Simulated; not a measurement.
# V_O in SiO2 (P3_121), charge −1, part 2 of 2

Aim: the structure, spin and electronic states of V_O in SiO2 (P3_121) with charge −1. The model is a cell of 72 host atoms with 1 O taken out.

Plane-wave PAW DFT, r2SCAN; relaxation and single points of a defect supercell at fixed charge in a uniform background.

So far. Step 2 (Relaxation, r2SCAN): Among the atoms that came to bonding distance: Si10–Si29 2.41 Å (from 3.02).

## (3) Levels and charges at this geometry

Level of this step: plane-wave PAW DFT, r2SCAN; single point of a charged defect supercell on the structure relaxed with r2SCAN; PAW set soft_1.

Defect states can disperse in a cell of this size, so the energy is taken again at a 2×2×2 shifted mesh, on the relaxed structure. This run also reports how far each state near the gap is spread, and the spin density at the nuclei.

The sampling is now a 2×2×2 shifted mesh.

qm1_M1.point/input.yaml reads:

```yaml
crystal:
  checkpoint: "../qm1_M1.relax.run"
  host: checkpoint
total_charge: -1
basis:
  ecutwfc: 500
  xc_grid: 2
hamiltonian:
  xc: r2scan
  pseudopotentials: { kind: paw, paw: { folder: soft_1 } }
kpoints:
  mp_grid: { grid: [2, 2, 2], shift: [0.5, 0.5, 0.5] }
magnetization:
  spin_polarized: true
  initial_magnetization: 1
  spin_locking: { lock_magnetization: hard }
scf:
  occupations: { method: fermi_dirac, width: 0.01 }
  max_iter: 100
output:
  forces: true
  eigenvalues: true
  charged_corrections:
    epsilon: [2.49, 2.49, 2.52]
    static_epsilon: [4.64, 4.64, 4.86]
    defect_position: [0.293394, 0.427913, 0.558959]
  eigenstates: { localisation: true }
  populations: true
  efg: {}
checkpoint:
  read: "../qm1_M1.relax.run"
  write: "../qm1_M1.point.run"
  compress: false
  write_wavefunctions: false
  write_every: 100000
```

Started as:

```
> dft run input.yaml --threads 4 --pin off --max-ram 15073MiB --backend cpu --events-out ev --progress --plain --runs-dir out
```

Numbers of over 12 decimals in the logs are rounded to 6 here.

The program printed:

```text
[...]
crystal.checkpoint: the structure is that of <dir>, a `relax` run, at its step 14: its result, under r2scan at a charge of -1 e; 71 atoms read, 0 with a starting moment; crystal.structure_sha256 for this input is
[...]
Crystal: 71 atoms, lattice volume = 868.512 Å³
Basis set: ecut = 500 eV, 22125 PW (Γ), exchange–correlation on 144×144×160 points (8 copies of the dense FFT grid, shifted against one another)
Bands: 261, of which v1, the nominal top of the filled ones, is band 190 counted from 1 (189 counted from 0)
Symmetry: 1 space group operations
[...]
k-points: 4 of 8 (time reversal used)
[...]
Stability of the state it starts from, as read at its close in the collinear treatment: not read, because the mixer in use, unlike msr1, does not test its closes by its own steps (another_mixer); its run was given moments
Starting moments: Σ|m| = 1 μB on 71 of 71 sites; this step starts from the density that it was given
[...]
SCF iter   8: F=-42141.761932 eV  HF=-42141.761932 eV  |F-HF|=9.60e-10  |Δ(HF+E_count)|=   1.68e-8  Δρ=4.49e-7 (↑4.49e-7 ↓4.46e-7)  dr2=6.95e-9  dr2_τ=4.65e-11  dr2_m=3.71e-10  M=1.000 μB ∫|m|=1.124 μB  ethr=7.32e-12  ⟨swp⟩=4.0  Hψ=4780  notcnv=0
SCF 1 converged in 8 iterations: F = -42141.761932 eV  dr2 = 6.95e-9
[...]
this state was not tested for a lower state beside it, because the mixer in use, unlike msr1, does not test its closes by its own steps (another_mixer; see scf.mixing.algorithm and scf.lower_state_search)
SCF converged after 8 iterations
Magnetization: 1.0000 μB (190.0000 up, 189.0000 down)
Absolute magnetization: 1.1278 μB (∫|ρ↑−ρ↓|, with the PAW one-centre terms)
[...]
Per-site moments (μB) at R_I (Å): [(3.289090776778013e-5, 0.662731), (-0.000605312, 0.659659), (2.4537282554094955e-5, 0.662286), [... 68 left out ...]
Free energy (F): -42141.761932 eV
[...]
Internal energy: -42141.761932 eV  (E = F + TS)
E sigma→0 (E₀):  -42141.761932 eV
Fermi energy:    8.681622 (↑ 8.714766, ↓ 6.602874) eV
[...]
--- Forces (eV/Å), atoms counted from 1 ---
  atom   1  Si     0.00143403     0.00083462    -0.00059409
  atom   2  Si     0.01014729    -0.00043048     0.00141626
  [... 1 atom left out ...]
  atom   4  O     -0.00804604    -0.01251270    -0.00342892
  [... 4 atoms left out ...]
  atom   9  O      0.00065635    -0.00106624     0.00520406
  atom  10  Si    -0.00815911     0.01966952    -0.00969723
  [... 3 atoms left out ...]
  atom  14  O      0.00547218     0.00796796    -0.00764252
  atom  15  O     -0.00688233    -0.00408595    -0.00230420
  [... 9 atoms left out ...]
  atom  25  O      0.00728162     0.00557664     0.00032190
  [... 1 atom left out ...]
  atom  27  Si    -0.00658955     0.00651165    -0.00238385
  [... 1 atom left out ...]
  atom  29  Si     0.00289615    -0.01630065     0.01123450
  [... 3 atoms left out ...]
  atom  33  O      0.00837339    -0.01269109     0.00053222
  atom  34  O      0.00317721     0.01539814     0.00632820
  [... 37 atoms left out ...]
  max |Σ_I F_I| component: 6.62e-4 eV/Å
--- PAW observables at the nuclei: V_zz in 10²¹ V/m², potentials from the cell's mean, atoms counted from 1 ---
  [... 6 lines on atoms farther from the defect left out ...]
  atom   4  O  V_zz =    +6.795944   η = 0.5080   by run symmetry: allowed
            electrostatic potential = -620.456706 V   contact ρ = 2154.363475 e/Å³   contact ρ_s (e/Å³): all electrons +0.799449, valence +0.903642
  [... 8 lines on atoms farther from the defect left out ...]
  atom   9  O  V_zz =    +9.191196   η = 0.2164   by run symmetry: allowed
[...]
atom  10  Si V_zz =    -6.293208   η = 0.4291   by run symmetry: allowed
[...]
atom  14  O  V_zz =    +8.489716   η = 0.3496   by run symmetry: allowed
[...]
atom  15  O  V_zz =    +9.467497   η = 0.1351   by run symmetry: allowed
[...]
atom  25  O  V_zz =    +8.770002   η = 0.2468   by run symmetry: allowed
[...]
atom  27  Si V_zz =    -1.571828   η = 0.5932   by run symmetry: allowed
[...]
atom  29  Si V_zz =    -5.343368   η = 0.4475   by run symmetry: allowed
[...]
atom  33  O  V_zz =    +9.431421   η = 0.2476   by run symmetry: allowed
[...]
atom  34  O  V_zz =    +8.064072   η = 0.3954   by run symmetry: allowed
[...]
F Makov-Payne    = n/a  (the rows are of the electrons' constant alone; dft place-levels tells what screens the charge)
[...]
--- Band table (eV; the first three rows and the last of 8) ---
[...]
[... further k-points left out ...]
--- Löwdin populations: 71 sites ---
  site symbol       q [e]    m [muB]
     0     Si      2.2084     0.0007
     1     Si      2.2289     0.0009
  [... 1 atom left out ...]
     3      O      6.7900     0.0750
  [... 4 atoms left out ...]
     8      O      6.7897     0.0021
     9     Si      2.8513     0.3159
  [... 3 atoms left out ...]
    13      O      6.7912     0.0059
    14      O      6.7898     0.0013
  [... 9 atoms left out ...]
    24      O      6.7909     0.0013
  [... 1 atom left out ...]
    26     Si      2.2221     0.0020
  [... 1 atom left out ...]
    28     Si      2.8931     0.4067
  [... 3 atoms left out ...]
    32      O      6.7886     0.0076
    33      O      6.7990     0.0683
  [... 37 atoms left out ...]
  spilling = 0.013873 (of n_electrons = 379.000000)
```

The job ended after 3.6 min (4 threads of Arm Neoverse V2, shared host; peak memory 5.9 GiB; 14 min of CPU time).

The column dr2 measures how far the density is from self-consistency, as an energy; F and HF (Harris–Foulkes) agree once it is small.

Under r2SCAN at a 2×2×2 shifted mesh the largest force component on this structure is 0.02 eV/Å.

From eigenstates.tsv, first k-point; energies on the run's zero. The participation number counts the atoms that a state is spread over, of 71; bands count from 0.

| spin | band | energy (eV) | occupation | participation | largest share on | share |
| --- | --- | --- | --- | --- | --- | --- |
| down | 183 | 2.270 | 1.00 | 21.0 | O33 | 0.12 |
| down | 184 | 2.373 | 1.00 | 17.5 | O34 | 0.15 |
| down | 185 | 2.424 | 1.00 | 11.8 | O14 | 0.22 |
| down | 186 | 2.538 | 1.00 | 9.7 | O34 | 0.20 |
| down | 187 | 2.584 | 1.00 | 10.1 | O4 | 0.21 |
| down | 188 | 3.738 | 1.00 | 6.2 | Si10 | 0.26 |
| down | 189 | 9.535 | 0.00 | 10.0 | Si29 | 0.23 |
| down | 190 | 10.069 | 0.00 | 25.3 | Si29 | 0.12 |
| down | 191 | 10.354 | 0.00 | 33.0 | Si29 | 0.11 |
| down | 192 | 10.600 | 0.00 | 51.5 | O22 | 0.04 |
| down | 193 | 10.960 | 0.00 | 50.5 | O43 | 0.04 |
| up | 184 | 2.337 | 1.00 | 18.6 | O34 | 0.15 |
| up | 185 | 2.401 | 1.00 | 14.9 | O14 | 0.17 |
| up | 186 | 2.500 | 1.00 | 11.4 | O33 | 0.18 |
| up | 187 | 2.554 | 1.00 | 10.5 | O4 | 0.19 |
| up | 188 | 3.340 | 1.00 | 7.7 | Si10 | 0.21 |
| up | 189 | 7.889 | 1.00 | 4.9 | Si29 | 0.33 |
| up | 190 | 9.780 | 0.00 | 15.3 | Si29 | 0.18 |
| up | 191 | 10.153 | 0.00 | 53.9 | Si29 | 0.06 |
| up | 192 | 10.581 | 0.00 | 51.3 | O22 | 0.03 |
| up | 193 | 10.911 | 0.00 | 50.6 | O43 | 0.04 |
| up | 194 | 11.090 | 0.00 | 51.5 | Si29 | 0.05 |

Under r2SCAN at the first k-point of a 2×2×2 shifted mesh, the highest filled state is spin up, spread over 5 of 71 atoms, and the lowest empty one, 1.65 eV above it, is spin down, spread over 10 of 71 atoms.

Löwdin populations of the atoms near the centre, and their excess over far atoms of the same element, which can also hold differences between inequivalent host sites (the log counts sites from 0):

| atom | distance from the centre (Å) | electrons | excess |
| --- | --- | --- | --- |
| Si29 | 1.23 | 2.893 | 0.684 |
| Si10 | 1.37 | 2.851 | 0.642 |
| O33 | 2.19 | 6.789 | -0.005 |
| O9 | 2.35 | 6.790 | -0.004 |
| O14 | 2.48 | 6.791 | -0.003 |
| O15 | 2.59 | 6.790 | -0.004 |
| O34 | 2.76 | 6.799 | 0.005 |
| O4 | 2.79 | 6.790 | -0.004 |

The largest moments in the atoms' spheres: O4 0.06, Si29 0.06, O34 0.06, Si10 0.05, O33 0.01, O14 0.01 μB.

Contact couplings A = (2/3) μ0 ge μB gN μN ρs / (2S h), for each element's most abundant magnetic isotope:

| atom | isotope | distance from the centre (Å) | contact spin density (e/Å³) | A (MHz) |
| --- | --- | --- | --- | --- |
| Si29 | 29Si | 1.23 | 4.58 | -603.7 |
| Si10 | 29Si | 1.37 | 4.27 | -562.3 |
| O34 | 17O | 2.76 | 1.26 | -112.9 |
| O4 | 17O | 2.79 | 0.799 | -71.8 |
| O44 | 17O | 3.39 | 0.165 | -14.8 |
| O50 | 17O | 3.49 | 0.124 | -11.1 |
| Si64 | 29Si | 3.92 | 0.0748 | -9.8 |
| O69 | 17O | 3.53 | 0.0850 | -7.6 |
| O35 | 17O | 5.25 | 0.0724 | -6.5 |
| O25 | 17O | 3.17 | 0.0718 | -6.5 |

From the caveats of place-levels on the r2SCAN run of this state at a 2×2×2 shifted mesh, each cut to its opening words:

- charge −1 (1 μB): its displacements don't fall off away from the defect: farther atoms stand 0.049 Å off the host's places
- charge −1 (1 μB): flagged: stability check not made

## (4) Results

```json
{
 "charge": "−1",
 "total moment": "1.00 μB, locked in the input",
 "energy gained in the first finished relaxation of this state as set up": "5.70 eV, from the randomly displaced start",
 "largest displacement from the ideal sites": "0.45 Å",
 "atoms nearest to the centre": "Si 1.23, Si 1.37, O 2.19, O 2.35, O 2.48, O 2.59 Å",
 "highest filled state at the first k-point": "spin up, spread over 5 of 71 atoms",
 "lowest empty state at the first k-point": "1.65 eV above it, spin down, spread over 10 of 71 atoms",
 "largest contact hyperfine coupling": "-604 MHz (29Si, Si29)"
}
```

At charge −1 the cell relaxes by 5.70 eV from its start (a figure that depends in part on that start) in its first finished relaxation; after the last one (r2SCAN) atoms stand up to 0.45 Å from the ideal sites; at the first k-point the highest filled state is spread over 5 of 71 atoms and the lowest empty one lies 1.65 eV above it. place-levels (r2SCAN) holds charge −1 at 1 μB, and puts (0/−1) at 6.87 eV above the valence top, with a gap of 6.76 eV. The energy fell by 5.705 eV from the randomly displaced start; against the sites as typed, Si29 ends farthest off, by 0.45 Å, once the mean shift is taken out. Against a neutral run at the same places, place-levels reads the difference in charge as narrow (1.05 Å where it is widest against the cell, wide from 1.45 Å); the carrier so read can be that of either run. Limits: r2SCAN makes the gap too small and tends to spread out bound carriers.

[Logs are printed without paths, hosts, clocks, repeated set-up lines and the standing remarks that a program may print on its own settings, such as how far it seeks lower states.]

[Hosts, paths, dates, database ids (printed as entryN), source tags and the programs' standing remarks are cut or masked in the printed files.]

[A defect's name tells the site on which it was built; relaxed atoms can leave that site.]

[For some hosts the program warned that the k-mesh of the response run may be too coarse for force constants and the static dielectric constant; such warnings are not shown here.]
